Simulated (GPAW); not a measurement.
Two runs on CaF2 (Fluorite).

It takes space group Fm-3m (No. 225, cubic). The conventional cell has a = 5.462 Å, b = 5.462 Å, c = 5.462 Å, α = 90.00°, β = 90.00°, γ = 90.00°. Nearest to Ca lie 8 F at 2.37 Å. Nearest to F lie 4 Ca at 2.37 Å. Farther neighbours and most contacts between anions are not listed.

```xyz
3
Lattice="0.0000 2.7310 2.7310 2.7310 0.0000 2.7310 2.7310 2.7310 0.0000" Properties=species:S:1:pos:R:3 pbc="T T T"
Ca    0.0000    0.0000    0.0000
F     1.3655    1.3655    1.3655
F     4.0965    4.0965    4.0965
```

The cell and positions come from the Crystallography Open Database and are kept as given unless a step says otherwise.

The first (GPAW, G0W0 on LDA, PAW, 6×6×6 mesh, 214 bands, screening to 175 eV, Godby-Needs plasmon pole) moved the gap on the mesh from 6.90 eV to 10.38 eV.

**Question.** What gap does the second give (GPAW, G0W0 with rALDA vertex on LDA, PAW, 6×6×6 mesh, 99 bands, screening to 105 eV, Godby-Needs plasmon pole)?

10.48 eV, that is +0.10 eV from the first. 

These stock PAW sets were not made for GW.

In the G0W0 with rALDA vertex run levels were corrected at 2 k points alone, so a gap called «on the mesh» is the least over those, and an edge elsewhere would be missed.

Measured cost of this study's runs, whether or not they are used above (GPAW, LDA, CaF2, 3 atoms, k-mesh 6×6×6, cutoff 600 eV), all on 8 MPI ranks of AMD EPYC 7R43 (Zen 3), shared host:

| run | bands | screening cutoff | frequencies | wall time |
| --- | --- | --- | --- | --- |
| states at fixed density | 224 | – | – | 22 s |
| GW | 214 | 175 eV | plasmon pole | 17 min |
| GW | 99 | 105 eV | plasmon pole | 3.9 min |

Each time is that of one step. Some steps read the files of earlier runs, which need not all be listed here.

[Paths, hosts, dates, memory and timing lines, banners, echoed tables and standing remarks are left out of the program output.]

[Logs are printed without paths, hosts, clocks, repeated set-up lines and the standing remarks that a program may print on its own settings, such as how far it seeks lower states.]

[Runs of the session that timed out or met a known fault of the program may be left out.]

[Hosts, paths, dates, database ids (printed as entryN), source tags and the programs' standing remarks are cut or masked in the printed files.]
